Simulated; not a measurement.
## Cu (Fm-3m) as a conductor: channels at the Fermi level

Is Cu (Fm-3m) a good ballistic conductor?

Method: plane-wave DFT, PBEsol, PAW files; ballistic transport by layer matching (Landauer), zero bias.

Most raw output is cut from this account.

## (1) Set-up

Symmetry: Fm-3m, No. 225, cubic system. The conventional cell has a = 3.615 Å, b = 3.615 Å, c = 3.615 Å, α = 90.00°, β = 90.00°, γ = 90.00°. Nearest to Cu lie 12 Cu at 2.56 Å.

As a file:

```cif
data_structure
_symmetry_space_group_name_H-M 'Fm-3m'
_symmetry_Int_Tables_number 225
_cell_length_a 3.6150
_cell_length_b 3.6150
_cell_length_c 3.6150
_cell_angle_alpha 90.000
_cell_angle_beta 90.000
_cell_angle_gamma 90.000
_cell_volume 47.24
loop_
_atom_site_label
_atom_site_type_symbol
_atom_site_symmetry_multiplicity
_atom_site_Wyckoff_symbol
_atom_site_fract_x
_atom_site_fract_y
_atom_site_fract_z
_atom_site_occupancy
Cu1 Cu 4 a 0.00000 0.00000 0.00000 1
```

## (2) The bulk crystal

A single point of the primitive cell comes first: the pressure and the density of states show where the cell and the Fermi level stand, and the states by energy give velocity sums over the whole Fermi surface.

File input.yaml:

```yaml
crystal:
  lattice:
    - [0.0, 1.8075, 1.8075]
    - [1.8075, 0.0, 1.8075]
    - [1.8075, 1.8075, 0.0]
  atoms:
    - { symbol: Cu, position: [0.0, 0.0, 0.0] }
hamiltonian:
  xc: pbesol
scf:
  occupations: { method: methfessel_paxton, width: 0.05 }
kpoints:
  mp_grid: { grid: [19, 19, 19] }
output:
  states_by_energy: { minimum_broadening: 0.025 }
  dos: { projected: false, e_range: [-8, 6], de: 0.05 }
  forces: true
  stress: true
  write_potential: true
  write_density: true
  volumetric_format: npy
  elf: true
```

On the command line:

```sh
$ dft run input.yaml --threads 2 --pin off --max-ram 4096MiB --backend cpu --events-out ev --progress --plain --runs-dir out
```

Run time: 1.7 min. Hardware: 2 threads of Intel Xeon 6975P-C (Granite Rapids), shared host; peak memory 1.1 GiB.

Numbers from this step:

| Item | Value |
| --- | --- |
| free energy | -6588.7606 eV |
| Fermi energy | 16.65 eV |
| pressure | -6.640 GPa |

The density of states has structure finer than the step of the table below, so its rows give means over 0.25 eV, whole bins alone (the curve runs from -8 to 6 eV). Peaks (eV: height): -4.150: 2.49, -2.900: 4.84, -2.300: 3.86, -1.700: 6.71.

Cut short of the highest computed levels, where the bands run out. The density of states by energy, zero at the Fermi level; means over each step:

```csv
energy (eV),density of states (states/eV a cell)
-7.75,0.112
-7.50,0.123
-7.25,0.136
-7.00,0.149
-6.75,0.165
-6.50,0.184
-6.25,0.208
-6.00,0.239
-5.75,0.283
-5.50,0.362
-5.25,0.538
-5.00,0.898
-4.75,1.19
-4.50,1.44
-4.25,2.22
-4.00,2.03
-3.75,2.09
-3.50,2.72
-3.25,3.37
-3.00,4.06
-2.75,3.09
-2.50,2.90
-2.25,3.56
-2.00,3.19
-1.75,4.82
-1.50,1.58
-1.25,0.415
-1.00,0.374
-0.75,0.362
-0.50,0.329
-0.25,0.322
0.00,0.312
0.25,0.293
0.50,0.285
0.75,0.280
1.00,0.275
1.25,0.267
1.50,0.263
1.75,0.254
2.00,0.240
2.25,0.226
2.50,0.215
2.75,0.196
3.00,0.179
3.25,0.168
3.50,0.158
3.75,0.184
4.00,0.269
4.25,0.280
4.50,0.269
4.75,0.269
5.00,0.261
5.25,0.286
5.50,0.304
5.75,0.268
```

Electrostatic potential energy in the ac plane of the conventional cell at fractional y = 0.000, with atoms of Cu within 0.2 Å of it. With pseudopotentials it is smooth inside the atoms' cores, unlike the true potential.

Ten even steps from '_' (-39 eV) to '@' (20 eV), each cell a mean:
```
____::**@@@@@@@@@@@@%%++..__
..::++%%@@@@@@@@@@@@@@##==::
++**%%@@@@@@@@%%@@@@@@%%##**
@@@@@@@@%%##++++**%%@@@@@@@@
@@@@@@@@##--....::++%%@@@@@@
@@@@@@%%++..______::**@@@@@@
@@@@@@%%++..______::**@@@@@@
@@@@@@%%**::____..==##@@@@@@
@@@@@@@@%%++----==**%%@@@@@@
##%%%%@@@@%%%%##%%@@@@@@%%##
::==**%%@@@@@@@@@@@@@@%%++--
__..--##@@@@@@@@@@@@%%**::__
____::**@@@@@@@@@@@@%%++..__
```
Columns run along a (3.6 Å; values clipped at the 3rd and 97th percentile), rows up along c (3.6 Å), edges of the conventional cell, whose origin can differ from the input's. Atoms in or near the plane, at fractional coordinates: Cu at (0.00, 0.00), Cu at (0.50, 0.50).

Valence density in the ac plane of the conventional cell at fractional y = 0.000, with atoms of Cu within 0.2 Å of it. It is the smooth field of the valence electrons, not physical close to the nuclei.

Ten steps, logarithmic in the rise over the least value, from '0' (0 e/Å³) to '9' (57 e/Å³), each cell a mean:
```
97410000000258
65210000000135
22100000000012
00000122210000
00001356521000
00002689741000
00002699852000
00002477631000
00001234310000
11000011000001
43100000000124
86310000000257
98520000000269
```
Columns run along a (3.6 Å), rows up along c (3.6 Å), edges of the conventional cell, whose origin can differ from the input's. Atoms in or near the plane, at fractional coordinates: Cu at (0.00, 0.00), Cu at (0.50, 0.50).

ELF in the ac plane of the conventional cell at fractional y = 0.000, with atoms of Cu within 0.2 Å of it. It is the smooth field of the valence electrons, not physical close to the nuclei.

Values, 13 rows by 14 columns, each cell a mean:
```
0.71 0.52 0.26 0.18 0.18 0.23 0.24 0.24 0.24 0.21 0.17 0.20 0.36 0.62
0.37 0.29 0.20 0.18 0.20 0.23 0.22 0.21 0.22 0.22 0.19 0.18 0.24 0.33
0.20 0.18 0.18 0.20 0.22 0.19 0.17 0.17 0.18 0.20 0.21 0.19 0.18 0.19
0.17 0.18 0.21 0.21 0.18 0.18 0.19 0.20 0.19 0.18 0.20 0.21 0.20 0.18
0.22 0.23 0.23 0.19 0.18 0.24 0.34 0.41 0.32 0.21 0.18 0.20 0.23 0.22
0.24 0.24 0.21 0.17 0.20 0.36 0.63 0.75 0.56 0.28 0.18 0.18 0.22 0.24
0.24 0.24 0.20 0.17 0.21 0.41 0.72 0.84 0.62 0.30 0.19 0.17 0.22 0.24
0.23 0.23 0.22 0.18 0.19 0.29 0.47 0.54 0.39 0.23 0.18 0.19 0.23 0.23
0.19 0.20 0.22 0.20 0.18 0.20 0.24 0.26 0.22 0.18 0.18 0.22 0.22 0.20
0.17 0.17 0.19 0.21 0.20 0.18 0.17 0.17 0.17 0.19 0.21 0.20 0.18 0.17
0.28 0.24 0.19 0.18 0.21 0.22 0.20 0.19 0.21 0.23 0.20 0.18 0.20 0.25
0.58 0.44 0.24 0.18 0.19 0.23 0.23 0.23 0.24 0.22 0.18 0.19 0.29 0.48
0.85 0.63 0.30 0.19 0.17 0.22 0.24 0.24 0.24 0.20 0.17 0.21 0.41 0.72
```
Columns run along a (3.6 Å), rows up along c (3.6 Å), edges of the conventional cell, whose origin can differ from the input's. Atoms in or near the plane, at fractional coordinates: Cu at (0.00, 0.00), Cu at (0.50, 0.50).

The pressure of -6.6 GPa shows that this functional would shrink the cell, by an amount that the stiffness sets; the lattice is kept as given.

## (3) Current along the normal of (100)

The cell is set up so that its first two vectors span the (100) plane. A perfect crystal passes every channel, so the count of right-moving states at the Fermi level is the result. The mesh across the current, 32×32, is finer than the density's, because channels open and close sharply across the zone. Energies from -0.27 to 0.27 eV in steps of 0.036 eV cover the slope of the Fermi function at 300 K, so the program can form a conductance.

System of this step: Cu. Symmetry: Fm-3m, No. 225, cubic system. The conventional cell has a = 3.615 Å, b = 3.615 Å, c = 3.615 Å, α = 90.00°, β = 90.00°, γ = 90.00°. Nearest to Cu lie 12 Cu at 2.56 Å. built on the (1 0 0) plane.

File input.yaml:

```yaml
crystal:
  lattice:
    - [2.556191014, 0.0, 0.0]
    - [0.0, 2.556191014, 0.0]
    - [0.0, 0.0, 3.615]
  atoms:
    - { symbol: Cu, position: [0.0, 0.0, 0.0] }
    - { symbol: Cu, position: [0.5, 0.5, 0.5] }
hamiltonian:
  xc: pbesol
scf:
  occupations: { method: methfessel_paxton, width: 0.05 }
kpoints:
  mp_grid: { grid: [15, 15, 11] }
output:
  transmission:
    leads: [[0, 0]]
    kmesh: [32, 32]
    e_range: [-0.27, 0.27]
    de: 0.036
```

Elapsed: 23 s, on 2 threads; peak memory 0.39 GiB; 45 s of CPU time.

Numbers from this step:

```
free energy                                : -13177.5240 eV
Fermi energy                               : 16.69 eV
cell area                                  : 6.534 Å²
ballistic conductance of the lead          : 1.11e15 S/m²
estimated errors of the lead's conductance : 0, 2.6, 1.6 % (band edges, k-mesh, distance from neutral)
lead conductance per cell                  : 0.9337 G₀
```

Per spin. The open channels, zone mean, lead by energy, zero at the Fermi level:

```csv
energy (eV),"open channels, zone mean, lead"
-0.270,0.892
-0.234,0.892
-0.198,0.907
-0.162,0.907
-0.126,0.907
-0.090,0.923
-0.054,0.923
-0.018,0.938
0.018,0.938
0.054,0.938
0.090,0.927
0.126,0.919
0.162,0.919
0.198,0.935
0.234,0.919
0.270,0.935
```

Open channels over k1 and k2. At -0.0180 eV from the Fermi level (the log's summary may quote the solved energy on the other side of it).

Ten even steps from '_' (0.00) to '@' (2.00), each cell a mean:
```
______....==============================================....____
____--======================================================--__
__..++++++++++++++++++++++++++++++++++++++++++++++++++++++++++..
__==============================================================
__++++++++++++++++++++++++++++++++++++++++++++++++++++++++++++++
================================================================
@@==============================================================
@@++++++++++++++++++++++++++++++++++++++++++++++++++++++++++++++
::==============================================================
__++++++++++++++++++++++++++++++++++++++++++++++++++++++++++++++
__==============================================================
__==============================================================
__==============================================================
@@==============================================================
@@==============================================================
%%==============================================================
__==============================================================
__==============================================================
__::==========================================================::
____==========================================================__
______----==============================================----____
__________........%%%%%%%%..............%%%%%%%%........________
```
Columns: k1 (b1) from -0.5 to 0.469; rows upwards: k2 (b2) from -0.5 to 0.469.

K parallel (0, 0); listed up to 1.5 Å⁻¹. The Im kz of the slowest decaying states by energy, zero at the Fermi level:

```csv
energy (eV),decay 1 (Å⁻¹),decay 2 (Å⁻¹),decay 3 (Å⁻¹),decay 4 (Å⁻¹)
-0.270,0.720,1.17,1.20,1.35
-0.234,0.727,1.18,1.21,1.36
-0.198,0.733,1.19,1.21,1.37
-0.162,0.740,1.20,1.22,1.38
-0.126,0.746,1.21,1.22,1.39
-0.090,0.752,1.22,1.22,1.40
-0.054,0.758,1.23,1.23,1.41
-0.018,0.764,1.23,1.24,1.42
0.018,0.769,1.24,1.25,1.43
0.054,0.775,1.24,1.27,1.44
0.090,0.780,1.25,1.28,1.44
0.126,0.785,1.25,1.29,1.45
0.162,0.790,1.26,1.30,1.46
0.198,0.795,1.26,1.31,1.47
0.234,0.800,1.27,1.33,1.48
0.270,0.805,1.27,1.34,1.49
```

The program's largest error estimate for it is 2.6 %, from the k-mesh.

By hand: G/A = G0 N/A = 7.748×10⁻⁵ S × 0.9337 / 6.534×10⁻²⁰ m² = 1.11×10¹⁵ S/m², with N the thermal mean of the channels per spin.

## (4) Current along the normal of (110)

The cell is set up so that its first two vectors span the (110) plane. A perfect crystal passes every channel, so the count of right-moving states at the Fermi level is the result.

System of this step: Cu. Symmetry: Fm-3m, No. 225, cubic system. Conventional cell: a = 3.615 Å, b = 3.615 Å, c = 3.615 Å, α = 90.00°, β = 90.00°, γ = 90.00°. Nearest to Cu lie 12 Cu at 2.56 Å. built on the (1 1 0) plane.

File input.yaml:

```yaml
crystal:
  lattice:
    - [2.556191014, 0.0, 0.0]
    - [0.0, 3.615, 0.0]
    - [0.0, 0.0, 5.112382028]
  atoms:
    - { symbol: Cu, position: [0.0, 0.0, 0.0] }
    - { symbol: Cu, position: [0.5, 0.5, 0.25] }
    - { symbol: Cu, position: [0.0, 0.0, 0.5] }
    - { symbol: Cu, position: [0.5, 0.5, 0.75] }
hamiltonian:
  xc: pbesol
scf:
  occupations: { method: methfessel_paxton, width: 0.05 }
kpoints:
  mp_grid: { grid: [15, 11, 8] }
output:
  transmission:
    leads: [[0, 0]]
    kmesh: [32, 24]
    e_range: [-0.27, 0.27]
    de: 0.036
```

Run time: 1.9 min. Hardware: 2 threads; peak memory 0.65 GiB.

Numbers from this step:

| Quantity | Value |
| --- | --- |
| free energy | -26355.0440 eV |
| energy at zero smearing | -26355.0439 eV |
| Fermi energy | 16.61 eV |
| cell area | 9.241 Å² |
| ballistic conductance of the lead | 1.15e15 S/m² |
| estimated errors of the lead's conductance | 0, 3, 0.2 % (band edges, k-mesh, distance from neutral) |
| lead conductance per cell | 1.367 G₀ |

Per spin. Open channels, zone mean, lead against energy, zero at the Fermi level:

```csv
energy (eV),"open channels, zone mean, lead"
-0.270,1.34
-0.234,1.34
-0.198,1.35
-0.162,1.36
-0.126,1.36
-0.090,1.35
-0.054,1.35
-0.018,1.37
0.018,1.37
0.054,1.38
0.090,1.40
0.126,1.40
0.162,1.40
0.198,1.40
0.234,1.40
0.270,1.40
```

Open channels over k1 and k2. At -0.0180 eV from the Fermi level (the log's summary may quote the solved energy on the other side of it).

Ten even steps from '_' (0.00) to '@' (2.00):
```
@@@@@@@@@@@@@@@@@@@@@@@@@@______________@@@@@@@@@@@@@@@@@@@@@@@@
@@@@@@@@@@@@@@@@@@@@@@@@@@@@__________@@@@@@@@@@@@@@@@@@@@@@@@@@
@@@@@@++++@@@@@@@@@@@@@@@@@@@@@@@@@@@@@@@@@@@@@@@@@@@@@@++++@@@@
@@@@++++++++++++@@@@@@@@@@@@@@@@@@@@@@@@@@@@@@@@@@++++++++++++@@
@@@@++++++++++++++++@@@@@@@@@@@@@@@@@@@@@@@@@@++++++++++++++++@@
@@++++++++++++++++++++@@@@@@@@@@@@@@@@@@@@@@++++++++++++++++++++
@@++++++++++++++++++++++++@@@@@@@@@@@@@@++++++++++++++++++++++++
@@++++++++++++++++++++++++++++@@@@@@++++++++++++++++++++++++++++
@@++++++++++++++++++++++++++++++++++++++++++++++++++++++++++++++
@@++++++++++++++++++++++++++++++++++++++++++++++++++++++++++++++
@@++++++++++++++++++++++++++++++++++++++++++++++++++++++++++++++
@@++++++++++++++++++++++++++++++++++++++++++++++++++++++++++++++
@@++++++++++++++++++++++++++++++++++++++++++++++++++++++++++++++
@@++++++++++++++++++++++++++++++++++++++++++++++++++++++++++++++
@@++++++++++++++++++++++++++++++++++++++++++++++++++++++++++++++
@@++++++++++++++++++++++++++++@@@@@@++++++++++++++++++++++++++++
@@++++++++++++++++++++++++@@@@@@@@@@@@@@++++++++++++++++++++++++
@@++++++++++++++++++++@@@@@@@@@@@@@@@@@@@@@@++++++++++++++++++++
@@@@++++++++++++++++@@@@@@@@@@@@@@@@@@@@@@@@@@++++++++++++++++@@
@@@@++++++++++++@@@@@@@@@@@@@@@@@@@@@@@@@@@@@@@@@@++++++++++++@@
@@@@@@++++@@@@@@@@@@@@@@@@@@@@@@@@@@@@@@@@@@@@@@@@@@@@@@++++@@@@
@@@@@@@@@@@@@@@@@@@@@@@@@@@@__________@@@@@@@@@@@@@@@@@@@@@@@@@@
@@@@@@@@@@@@@@@@@@@@@@@@@@______________@@@@@@@@@@@@@@@@@@@@@@@@
@@@@@@@@@@@@@@@@@@@@@@@@@@______________@@@@@@@@@@@@@@@@@@@@@@@@
```
Columns: k1 (b1) from -0.5 to 0.469; rows upwards: k2 (b2) from -0.5 to 0.458.

K parallel (0, 0); listed up to 1.5 Å⁻¹. The Im kz of the slowest decaying states by energy, zero at the Fermi level:

```csv
energy (eV),decay 1 (Å⁻¹),decay 2 (Å⁻¹),decay 3 (Å⁻¹),decay 4 (Å⁻¹)
-0.270,0.271,0.762,0.849,1.08
-0.234,0.271,0.768,0.853,1.08
-0.198,0.272,0.774,0.856,1.09
-0.162,0.271,0.780,0.859,1.09
-0.126,0.271,0.785,0.863,1.10
-0.090,0.271,0.791,0.866,1.10
-0.054,0.270,0.796,0.869,1.11
-0.018,0.270,0.801,0.873,1.11
0.018,0.269,0.807,0.876,1.12
0.054,0.268,0.811,0.879,1.12
0.090,0.266,0.816,0.882,1.13
0.126,0.265,0.821,0.885,1.13
0.162,0.263,0.826,0.888,1.14
0.198,0.262,0.830,0.891,1.14
0.234,0.260,0.834,0.894,1.14
0.270,0.258,0.839,0.897,1.15
```

The ballistic conductance of the lead is 1.1e15 S/m², 3.5 % over the 1.1e15 S/m² of the last finished run, no more than the error estimates, leads' steps apart, of 2.6 and 3 % together.

(Continued in part 2 of 2.)

[Logs are printed without paths, hosts, clocks, repeated set-up lines and the standing remarks that a program may print on its own settings, such as how far it seeks lower states.]

[Hosts, paths, dates, database ids (printed as entryN), source tags and the programs' standing remarks are cut or masked in the printed files.]
